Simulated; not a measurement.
# Sn2SeS (model structure): what the settings do to the optical spectrum, part 2 of 2

Aim: to see which settings the spectrum of Sn2SeS (model structure) depends on, and what each costs. The structure is a model built here, which may or may not match a known phase.

DFT, PBE, plane-wave PAW, default files, scalar-relativistic, independent-particle optical response without local fields.

So far. Step 5 (Sum at the mesh points, 11×11×1): The static polarisability goes from 7.88 to 7.82 Å and the least direct gap goes from 1.26 to 1.41 eV, in 53 % of the base run's time. Step 6 (Spin-orbit coupling): The static polarisability goes from 7.88 to 8.02 Å, the least direct gap goes from 1.26 to 1.20 eV, the onset goes from 1.26 to 1.20 eV and the strongest peak hardly moves (2.206 to 2.203 eV), at 13 times the base run's time.

**7. Settings drawn wide (continued)**

The absorbance of the free sheet, E ∥ x has structure finer than the step of the table below, so its rows give means over 0.25 eV, whole bins alone (the curve runs from 0 to 10 eV). Peaks (eV: height): base run 2.200: 24.6, 2.900: 19.2, 3.550: 16.7, 8.000: 9.81; settings drawn wide 2.200: 24.6, 2.900: 19.2, 3.550: 16.7, 8.000: 9.81.

The runs together, line E ∥ x. Table of absorbance of the free sheet, E ∥ x by photon energy; means over each step:

```csv
photon energy (eV),base run (%),settings drawn wide (%)
0.75,0,0
1.00,0.0300,0.0300
1.25,2.18,2.18
1.50,3.66,3.66
1.75,3.40,3.40
2.00,11.3,11.3
2.25,22.0,22.0
2.50,16.9,16.9
2.75,14.4,14.4
3.00,17.3,17.3
3.25,12.5,12.5
3.50,15.1,15.1
3.75,12.7,12.7
4.00,10.7,10.7
4.25,10.7,10.7
4.50,9.42,9.42
4.75,8.20,8.20
5.00,8.18,8.18
5.25,7.58,7.58
5.50,6.64,6.64
5.75,6.63,6.63
6.00,6.76,6.76
6.25,7.55,7.55
6.50,7.43,7.43
6.75,7.71,7.71
7.00,6.95,6.95
7.25,6.65,6.65
7.50,6.95,6.95
7.75,6.00,6.00
8.00,9.18,9.18
8.25,7.73,7.73
8.50,7.41,7.41
8.75,7.75,7.75
9.00,7.03,7.03
9.25,6.14,6.14
9.50,5.84,5.84
9.75,5.00,5.00
```

The static polarisability stays at 7.88 Å, the least direct gap stays at 1.26 eV, the onset stays at 1.26 eV and the strongest peak stays at 2.21 eV, at about the same cost.

**8. Uniaxial strain, x +6.0 %**

How does the response follow a deformation of the cell?

input.yaml reads:

```yaml
crystal:
  lattice:
    - [4.6781497506, 0.0, 0.0]
    - [0.0, 4.1818810384, 0.0]
    - [0.0, 0.0, 29.8127387099]
  atoms:
    - { symbol: Sn, position: [0.0299105333, 0.0, 0.3633517484] }
    - { symbol: Sn, position: [0.4930804, 0.5, 0.2695098318] }
    - { symbol: Se, position: [0.5841014977, 0.5, 0.3598982699] }
    - { symbol: S, position: [0.0911075691, 0.0, 0.276861179] }
  periodic: [true, true, false]
kpoints:
  mp_grid: { grid: [6, 7, 1] }
scf:
  occupations: { method: fixed }
hamiltonian:
  xc: pbe
  pseudopotentials: { kind: paw }
output:
  optics:
    e_range: [0, 10]
    de: 0.05
    sigma: 0.1
    nscf_kmesh: { grid: [10, 12, 1] }
    bands: { spectra_wanted_up_to: 10 }
```

Launch:

```
$ dft run input.yaml --threads 4 --pin off --max-ram 8192MiB --backend cpu --events-out ev --progress --plain --runs-dir out
```

Numbers of over 12 decimals in the logs are rounded to 6 here.

What it wrote:

```text
[...]
Crystal: 4 atoms, lattice volume = 583.240 Å³
Basis set: ecut = 420 eV, 11345 PW (Γ)
Bands: 30, of which v1, the nominal top of the filled ones, is band 25 counted from 1 (24 counted from 0)
[...]
k-points: 16 of 42 (time reversal used)
[...]
SCF 1 converged in 12 iterations: F = -18421.069905 eV  dr2 = 3.95e-12
[...]
SCF converged after 12 iterations
Free energy (F): -18421.069905 eV
[...]
Fermi energy:    -4.727655 eV
[...]
(head of the table of spectra)
# eps_inf(xx yy zz) = 4.071588 3.805197 2.312468
# eps_inf_bands = all
# eps_inf_summed_bands(xx yy zz) = 4.044512 3.777975 2.286309
# eps_inf_completed(xx yy zz) = 4.071588 3.805197 2.312468
# k_sum = mesh_cells
# eps2_relative_error = 0.0007
# eps_inf_relative_error = 0.0039
# f_sum_n_eff(xx yy zz) = 20.778689 20.762937 20.947442 of n_electrons = 50.000000
# f_sum_n_eff_momentum_only(xx yy zz) = 19.885168 19.857137 19.996011
# n_bands = 77
# n_bands_set_by = photon_energy
# valid_up_to_ev = 14.810717
# evaluated_top_ev = 62.950000
# all_electron_strengths = true
# band_completion = completed
# lanczos_steps = 8
# wanted_up_to_ev = 10.000000
# change_inside_cells = 0.0005 (estimated)
```

Elapsed: 92 s, on 4 threads of Intel Xeon Platinum 8488C (Sapphire Rapids), shared host; peak memory 2.5 GiB; 6 min of CPU time.

Numbers from this step:

* static polarisability along x: 7.287 Å
* onset (0.5 % absorbance, or the direct gap if higher): 1.438 eV
* strongest absorbance peak: 2.238 eV
* peak absorbance: 20.83 %
* least direct gap on the mesh: 1.438 eV
* bands summed: 77
* spectra valid up to: 14.81 eV
* electrons in the f-sum: 20.78

The atoms keep their fractional positions in the strained cell; they aren't relaxed.

The absorbance of the free sheet, E ∥ x has structure finer than the step of the table below, so its rows give means over 0.25 eV, whole bins alone (the curve runs from 0 to 10 eV). Peaks (eV: height): base run 2.200: 24.6, 2.900: 19.2, 3.550: 16.7, 8.000: 9.81; uniaxial strain, x +6.0 % 2.250: 20.8, 6.900: 7.41, 7.400: 8.45, 8.300: 8.94.

The runs together, line E ∥ x. Table of absorbance of the free sheet, E ∥ x by photon energy; means over each step:

| photon energy (eV) | base run (%) | uniaxial strain, x +6.0 % (%) |
| --- | --- | --- |
| 0.75 | 0 | 0 |
| 1.00 | 0.0300 | 0 |
| 1.25 | 2.18 | 0.184 |
| 1.50 | 3.66 | 3.17 |
| 1.75 | 3.40 | 3.94 |
| 2.00 | 11.3 | 11.1 |
| 2.25 | 22.0 | 19.7 |
| 2.50 | 16.9 | 17.6 |
| 2.75 | 14.4 | 17.7 |
| 3.00 | 17.3 | 15.0 |
| 3.25 | 12.5 | 14.7 |
| 3.50 | 15.1 | 14.8 |
| 3.75 | 12.7 | 12.0 |
| 4.00 | 10.7 | 10.7 |
| 4.25 | 10.7 | 9.37 |
| 4.50 | 9.42 | 7.90 |
| 4.75 | 8.20 | 7.72 |
| 5.00 | 8.18 | 7.42 |
| 5.25 | 7.58 | 6.29 |
| 5.50 | 6.64 | 5.40 |
| 5.75 | 6.63 | 4.46 |
| 6.00 | 6.76 | 4.61 |
| 6.25 | 7.55 | 5.47 |
| 6.50 | 7.43 | 6.34 |
| 6.75 | 7.71 | 5.91 |
| 7.00 | 6.95 | 5.48 |
| 7.25 | 6.65 | 6.05 |
| 7.50 | 6.95 | 7.10 |
| 7.75 | 6.00 | 5.50 |
| 8.00 | 9.18 | 8.11 |
| 8.25 | 7.73 | 8.66 |
| 8.50 | 7.41 | 7.68 |
| 8.75 | 7.75 | 7.97 |
| 9.00 | 7.03 | 6.76 |
| 9.25 | 6.14 | 5.94 |
| 9.50 | 5.84 | 5.45 |
| 9.75 | 5.00 | 5.47 |

The static polarisability goes from 7.88 to 7.29 Å, the least direct gap goes from 1.26 to 1.44 eV, the onset goes from 1.26 to 1.44 eV and the strongest peak goes from 2.21 to 2.24 eV, at about the same cost.

**9. Runs side by side**

Missteps, static runs and runs along another axis are left out of this table.

Times are for 4 threads of Intel Xeon Platinum 8488C (Sapphire Rapids), shared host. The runs compared:

| no. | run | static polarisability along x (Å) | least direct gap on the mesh (eV) | time | memory (GiB) |
| --- | --- | --- | --- | --- | --- |
| 1 | spectrum | 7.882 | 1.259 | 1.7 min | 2.6 |
| 2 | sum at the mesh points, 11×11×1 (k not converged) | 7.817 | 1.415 | 55 s | 2.1 |
| 3 | spin-orbit coupling | 8.022 | 1.200 | 23 min | 6.0 |
| 4 | settings drawn wide | 7.881 | 1.259 | 1.9 min | 2.8 |
| 5 | uniaxial strain, x +6.0 % | 7.287 | 1.438 | 92 s | 2.5 |

**10. Outcome**

| Quantity | Value |
| --- | --- |
| static polarisability along x | 7.88 Å |
| onset (0.5 % absorbance, or the direct gap if higher) | 1.26 eV |
| strongest absorbance peak | 2.21 eV |
| peak absorbance | 24.6 % |

In words: The static polarisability, missteps apart, moves most in “uniaxial strain, x +6.0 %” (-8 %) and “spin-orbit coupling” (+2 %). It changes by under 1 % in “sum at the mesh points, 11×11×1” and “settings drawn wide”. Lines 0.1 eV wide carry a tail of absorption under the direct gap, past the threshold already at 1.16 eV. Across the runs of step 9 the static polarisability along x runs from 7.29 Å (uniaxial strain, x +6.0 %) to 8.02 Å (spin-orbit coupling), while the wall time spans a factor of 25. Excitons and phonon-assisted transitions are missing, and so are local fields; PBE gaps are as a rule too small, which pulls the onset down and the polarisability up. In the base run ε includes the program's bounded estimate of what the bands above those summed add. Spin-orbit coupling is left out of the base run although heavy atoms are present. In the base run the cell is 29.8 Å high, and the in-plane polarisability is (ε − 1) times that height over 4π; a run in another cell uses its own height.

[Logs are printed without paths, hosts, clocks, repeated set-up lines and the standing remarks that a program may print on its own settings, such as how far it seeks lower states.]

[Hosts, paths, dates, database ids (printed as entryN), source tags and the programs' standing remarks are cut or masked in the printed files.]
